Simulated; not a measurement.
## Th2TeN2: band edges, effective masses and transport

Wanted: the gap, valleys, effective masses and constant-relaxation-time transport of Th2TeN2.

Calculated with an electronic-structure code; DFT PBEsol, scalar-relativistic, plane waves, PAW.

This is a report of a sequence of runs, with most program output left out.

## 1. The structure

The structure is tetragonal, space group I4/mmm (No. 139). The conventional cell has a = 4.094 Å, b = 4.094 Å, c = 13.014 Å, α = 90.00°, β = 90.00°, γ = 90.00°. Nearest to Th lie 4 N at 2.38 Å and 5 Te at 3.54 to 4.48 Å and 9 Th at 3.79 to 4.09 Å. Nearest to Te lie 10 Th at 3.54 to 4.48 Å. Nearest to N lie 4 Th at 2.38 Å. Farther neighbours and most contacts between anions are not listed.

## 2. A first look on a coarse mesh

A coarse mesh with broad smearing shows cheaply whether there is a gap and how far the cell is from rest. The later settings follow from it.

input.yaml

```yaml
crystal:
  lattice:
    - [-2.04695, 2.04695, 6.507]
    - [2.04695, -2.04695, 6.507]
    - [2.04695, 2.04695, -6.507]
  atoms:
    - { symbol: Th, position: [0.344, 0.344, 0.0] }
    - { symbol: Th, position: [0.656, 0.656, 0.0] }
    - { symbol: Te, position: [0.0, 0.0, 0.0] }
    - { symbol: "N", position: [0.25, 0.75, 0.5] }
    - { symbol: "N", position: [0.75, 0.25, 0.5] }
kpoints:
  mp_grid: { grid: [6, 6, 6] }
hamiltonian:
  xc: pbesol
scf:
  occupations: { method: gaussian, width: 0.05 }
output:
  forces: true
  stress: true
  eigenvalues: true
```

Run with:

```console
> dft run input.yaml --threads 4 --pin off --max-ram 16384MiB --backend cpu --events-out ev --progress --plain --runs-dir out
```

It took 2.1 s on 4 threads of Arm Neoverse V2, shared host; peak memory 0.47 GiB; 6.2 s of CPU time.

This step gave:

```yaml
free_energy: -33779.8307 eV
pressure: -6.885 GPa
energy_per_atom: -6755.9661 eV
volume_per_atom: 21.81 Å³/atom
vbm_k: 0, 0, 0
cbm_k: 0, 0, 0
gap_on_the_ground_state_mesh: 1.194 eV
direct_gap_on_the_ground_state_mesh: 1.194 eV
```

Force by atom:

| atom | x (eV/Å) | y (eV/Å) | z (eV/Å) | size |
| --- | --- | --- | --- | --- |
| Th1 | 0.00 | 0.00 | -2.43 | 2.43 |
| Th2 | 0.00 | 0.00 | 2.43 | 2.43 |
| Te3 | 0.00 | 0.00 | 0.00 | 0.00 |
| N4 | 0.00 | 0.00 | 0.00 | 0.00 |
| N5 | 0.00 | 0.00 | 0.00 | 0.00 |

The cell starts stretched (-6.9 GPa), and the mesh shows a gap of 1.19 eV.

## 3. The cell as tabulated

The cell keeps its given size, so that the results do not carry the functional's error in volume. The ions relax in it.

input.yaml, the sections that differ from step 2:

```yaml
kpoints:
  mp_grid: { grid: [10, 10, 10] }
scf:
  occupations: { method: gaussian, width: 0.02 }
output:
  forces: true
  stress: true
  eigenvalues: true
  populations: true
relax:
  adjacent_minimum: "off"
  f_tol: 0.001
  max_steps: 60
# crystal, hamiltonian: as in step 2
```

Wall time 27 s (4 threads); peak memory 0.64 GiB.

Step by step:

| step | energy less that of the first step (eV) | largest force component (eV/Å) |
| --- | --- | --- |
| 1 | 0.0000 | 2.4333 |
| 2 | 0.0520 | 2.8012 |
| 3 | -0.2309 | 0.0418 |
| 4 | -0.2310 | 0.0017 |
| 5 | -0.2310 | 0.0017 |
| 6 | -0.2310 | 0.0009 |

Relaxation step 2 was tried and not accepted.

The run keeps the 16 symmetry operations that it works with, so distortions that break them were not tested.

The atoms that moved most (Å):

```
atom     dx     dy      dz  length
 Th1  0.000  0.000  -0.093   0.093
 Th2  0.000  0.000   0.093   0.093
```

Final coordinates:

```xyz
5
Lattice="-2.0469 2.0469 6.5070 2.0469 -2.0469 6.5070 2.0469 2.0469 -6.5070" Properties=species:S:1:pos:R:3 pbc="T T T"
Th    0.0000    0.0000    4.3833
Th    0.0000    0.0000    8.6307
Te    0.0000    0.0000    0.0000
N     2.0469    0.0000    3.2535
N     0.0000    2.0469    3.2535
```

This step gave:

* free energy: -33780.0672 eV
* pressure: -2.114 GPa
* energy per atom: -6756.0134 eV
* gap on the ground-state mesh: 1.570 eV
* direct gap on the ground-state mesh: 1.570 eV

The relaxation ends 46 meV an atom lower, with a largest force component of 8.9e-4 eV/Å.

## 4. Bands over the whole zone

Transport needs the bands over the whole zone. They are solved at fixed density on 12×12×12 points, with empty bands.

input.yaml

```yaml
crystal:
  lattice:
    - [-2.04695, 2.04695, 6.507]
    - [2.04695, -2.04695, 6.507]
    - [2.04695, 2.04695, -6.507]
  atoms:
    - { symbol: Th, position: [0.3368163338, 0.3368163338, 0.0] }
    - { symbol: Th, position: [0.6631836662, 0.6631836662, 0.0] }
    - { symbol: Te, position: [0.0, 0.0, 0.0] }
    - { symbol: "N", position: [0.25, 0.75, 0.5] }
    - { symbol: "N", position: [0.75, 0.25, 0.5] }
kpoints:
  mp_grid: { grid: [10, 10, 10] }
  band_path:
    path:
      - [[0.0, 0.0, 0.0], [0.0, 0.0, 0.5], [0.25, 0.25, 0.25], [0.0, 0.5, 0.0], [0.0, 0.0, 0.0], [0.5, 0.5, -0.5], [0.27473961, 0.72526039, -0.27473961]]
      - [[-0.27473961, 0.27473961, 0.27473961], [0.0, 0.0, 0.0]]
      - [[0.0, 0.0, 0.5], [-0.04947922, 0.04947922, 0.5]]
      - [[0.5, 0.5, -0.04947922], [0.5, 0.5, -0.5]]
    npoints: 8
hamiltonian:
  xc: pbesol
scf:
  occupations: { method: gaussian, width: 0.01 }
  n_extra_bands: 11
output:
  eigenvalues: true
  boltztrap: { nscf_kmesh: [12, 12, 12] }
checkpoint:
  read: start.run
  write: ck
  compress: false
  write_wavefunctions: false
  write_every: 100000
```

It took 10 s on 4 threads; peak memory 0.62 GiB.

The electronic bands at the labelled points (eV, zero at the Fermi level of the run; v1 is the highest filled band, c1 the lowest empty one):

| point | v4 | v3 | v2 | v1 | c1 | c2 | c3 | c4 |
| --- | --- | --- | --- | --- | --- | --- | --- | --- |
| Γ | -2.75 | -1.51 | -0.79 | -0.79 | 0.79 | 1.70 | 1.82 | 1.87 |
| halfway | -2.75 | -2.72 | -1.94 | -1.46 | 1.20 | 1.99 | 2.11 | 2.17 |
| X | -2.57 | -2.00 | -1.83 | -1.82 | 1.07 | 1.71 | 1.86 | 2.38 |
| halfway | -2.57 | -2.06 | -1.83 | -1.82 | 1.07 | 1.75 | 1.85 | 2.10 |
| P | -2.57 | -2.11 | -1.82 | -1.82 | 1.07 | 1.85 | 1.88 | 1.88 |
| halfway | -2.51 | -2.30 | -2.07 | -1.85 | 1.11 | 2.00 | 2.02 | 2.19 |
| N | -2.84 | -2.47 | -2.24 | -1.21 | 1.58 | 1.73 | 1.97 | 2.19 |
| halfway | -2.95 | -2.26 | -1.58 | -0.94 | 1.24 | 1.78 | 2.21 | 2.35 |
| Γ | -2.75 | -1.51 | -0.79 | -0.79 | 0.79 | 1.70 | 1.82 | 1.87 |
| halfway | -2.52 | -2.32 | -0.97 | -0.97 | 0.89 | 1.17 | 1.87 | 2.28 |
| M | -2.29 | -2.29 | -1.20 | -1.20 | 0.88 | 0.91 | 1.87 | 2.46 |
| halfway | -2.84 | -2.75 | -1.41 | -1.35 | 1.36 | 2.18 | 2.26 | 2.33 |
| S | -2.86 | -2.52 | -2.17 | -1.29 | 1.70 | 1.85 | 1.96 | 2.42 |
| jump to S0 | -2.86 | -2.52 | -2.17 | -1.29 | 1.70 | 1.85 | 1.96 | 2.42 |
| halfway | -3.10 | -2.04 | -1.73 | -0.89 | 1.27 | 1.75 | 2.15 | 2.29 |
| Γ | -2.75 | -1.51 | -0.79 | -0.79 | 0.79 | 1.70 | 1.82 | 1.87 |
| jump to X | -2.57 | -2.00 | -1.83 | -1.82 | 1.07 | 1.71 | 1.86 | 2.38 |
| halfway | -2.56 | -1.99 | -1.86 | -1.80 | 1.06 | 1.71 | 1.87 | 2.37 |
| R | -2.54 | -1.96 | -1.92 | -1.75 | 1.03 | 1.71 | 1.88 | 2.37 |
| jump to G | -2.54 | -1.96 | -1.92 | -1.75 | 1.03 | 1.71 | 1.88 | 2.37 |
| halfway | -2.25 | -2.01 | -1.70 | -1.55 | 1.50 | 2.15 | 2.21 | 2.36 |
| M | -2.29 | -2.29 | -1.20 | -1.20 | 0.88 | 0.91 | 1.87 | 2.46 |

On this path the gap is direct, 1.57 eV, with the valence top at Γ and the conduction bottom at Γ.

## 5. Search between mesh points

An extremum need not lie on a mesh point. Small steps around each candidate give slope and curvature, and a Newton step moves towards the true extremum.

input.yaml, the sections that differ from step 4:

```yaml
kpoints:
  mp_grid: { grid: [10, 10, 10] }
output:
  eigenvalues: true
  eigenstates:
    kpoints:
      - [0.166666667, -0.166666667, -0.5]
      - [0.144826829, -0.144826829, -0.478160163]
      - [0.188506504, -0.188506504, -0.478160163]
      - [0.236092799, -0.097240535, -0.569426132]
      - [0.166666667, -0.166666667, -0.469113806]
      - [0.135780473, -0.135780473, -0.5]
      - [0.200315258, -0.102131881, -0.533648592]
      - [0.102131881, -0.200315258, -0.435465214]
      - [0.231201452, -0.133018075, -0.533648592]
      - [0.133018075, -0.231201452, -0.435465214]
      - [0.188506504, -0.188506504, -0.521839837]
      - [0.144826829, -0.144826829, -0.521839837]
      - [0.097240535, -0.236092799, -0.430573868]
      - [0.166666667, -0.166666667, -0.530886194]
      - [0.197552861, -0.197552861, -0.5]
      - [0.133018075, -0.231201452, -0.466351408]
      - [0.231201452, -0.133018075, -0.564534786]
      - [0.102131881, -0.200315258, -0.466351408]
      - [0.200315258, -0.102131881, -0.564534786]
# crystal, hamiltonian, scf, checkpoint: as in step 4
```

It took 4.5 s on 4 threads; peak memory 0.62 GiB; 17 s of CPU time.

## 6. Locating the extrema

input.yaml, the sections that differ from step 5:

```yaml
output:
  eigenvalues: true
  eigenstates:
    kpoints:
      - [0.141639097, -0.141639097, -0.5]
      - [0.134359151, -0.134359151, -0.492720054]
      - [0.148919042, -0.148919042, -0.492720054]
      - [0.164781141, -0.118497053, -0.523142044]
      - [0.141639097, -0.141639097, -0.489704602]
      - [0.131343699, -0.131343699, -0.5]
      - [0.152855294, -0.120127501, -0.511216197]
      - [0.120127501, -0.152855294, -0.478488405]
      - [0.163150692, -0.130422899, -0.511216197]
      - [0.130422899, -0.163150692, -0.478488405]
      - [0.148919042, -0.148919042, -0.507279946]
      - [0.134359151, -0.134359151, -0.507279946]
      - [0.118497053, -0.164781141, -0.476857956]
      - [0.141639097, -0.141639097, -0.510295398]
      - [0.151934495, -0.151934495, -0.5]
      - [0.130422899, -0.163150692, -0.488783803]
      - [0.163150692, -0.130422899, -0.521511595]
      - [0.120127501, -0.152855294, -0.488783803]
      - [0.152855294, -0.120127501, -0.521511595]
# crystal, kpoints, hamiltonian, scf, checkpoint: as in step 5
```

Run time: 4.5 s. Hardware: 4 threads; peak memory 0.62 GiB.

## 7. Curvature at the band edges

Central differences along 13 directions give the curvature at each extremum. Two step lengths are used, which the caption names.

input.yaml, the sections that differ from step 6:

```yaml
output:
  eigenvalues: true
  eigenstates:
    kpoints:
      - [0.0, 0.0, 0.0]
      - [-0.002606258, 0.002606258, 0.002606258]
      - [0.002606258, -0.002606258, 0.002606258]
      - [0.00828497, 0.00828497, -0.00828497]
      - [0.0, 0.0, 0.003685805]
      - [-0.003685805, 0.003685805, 0.0]
      - [0.004015456, 0.007701261, -0.004015456]
      - [-0.007701261, -0.004015456, 0.007701261]
      [... 204 more points cut here ...]
# crystal, kpoints, hamiltonian, scf, checkpoint: as in step 6
```

It took 10 s on 4 threads; peak memory 0.67 GiB.

Numbers from this step:

- gap: 1.570 eV
- least direct gap at the extrema: 1.570 eV

Principal masses from central differences at 0.008 and 0.03 1/Å; none where several bands meet, where no mass tensor could be fitted or where the gap at the point is too small for a parabola. Band extrema:

```csv
band,point,k1,k2,k3,valleys in the zone,degeneracy,E - E_VBM (eV),direct gap there (eV),m1 (m_e),m2 (m_e),m3 (m_e),DOS mass of one valley (m_e),conductivity mass (m_e),non-parabolicity (1/eV)
conduction,Γ,0,0,0,1,1,1.57,1.57,0.416,0.416,0.736,0.504,0.487,-
conduction,M,-0.5,-0.5,-0.5,1,1,1.668,2.082,0.182,0.182,6.34,0.594,0.269,-
conduction,"(-0.86,-0.14,0.5)",0.1403,-0.1403,-0.5,4,1,1.676,2.444,0.523,1.18,2.62,1.17,0.956,-
valence,Γ,0,0,0,1,2,0,1.57,-,-,-,-,-,-
```

Cartesian directions of the cell. Directional masses, by row:

| band | point | branch from the edge | offset from the edge (eV) | m along 100 (m_e) | m along 010 (m_e) | m along 001 (m_e) | m along 110 (m_e) | m along 101 (m_e) | m along 011 (m_e) | m along 111 (m_e) |
| --- | --- | --- | --- | --- | --- | --- | --- | --- | --- | --- |
| conduction | Γ | 1 | 0 | 0.417 | 0.417 | 0.745 | 0.417 | 0.53 | 0.53 | 0.486 |
| conduction | M | 1 | 0 | 0.183 | 0.183 | 6.69 | 0.181 | 0.354 | 0.354 | 0.268 |
| conduction | M | 2 | 0.0318 | 0.309 | 0.309 | 0.815 | 0.315 | 0.45 | 0.45 | 0.395 |
| conduction | (-0.86,-0.14,0.5) | 1 | 0 | 0.727 | 0.727 | 2.61 | 1.18 | 1.14 | 1.14 | 1.44 |
| valence | Γ | 1 | 0 | 4.72 | 4.72 | 1.01 | 0.417 | 1.66 | 1.66 | 0.518 |
| valence | Γ | 2 | 0 | 0.13 | 0.13 | 1.01 | 0.181 | 0.23 | 0.23 | 0.25 |

The refined gap is 1.570 eV, within a few meV of the value on the ground-state mesh. Spin–orbit coupling is left out, and with these heavy atoms it can move the edges and change the masses.

(Part 1 of 2 ends here.)

[Launcher and loader lines and one remark on files are left out of these logs.]

[Logs are printed without paths, hosts, clocks, repeated set-up lines and the standing remarks that a program may print on its own settings, such as how far it seeks lower states.]

[Hosts, paths, dates, database ids (printed as entryN), source tags and the programs' standing remarks are cut or masked in the printed files.]
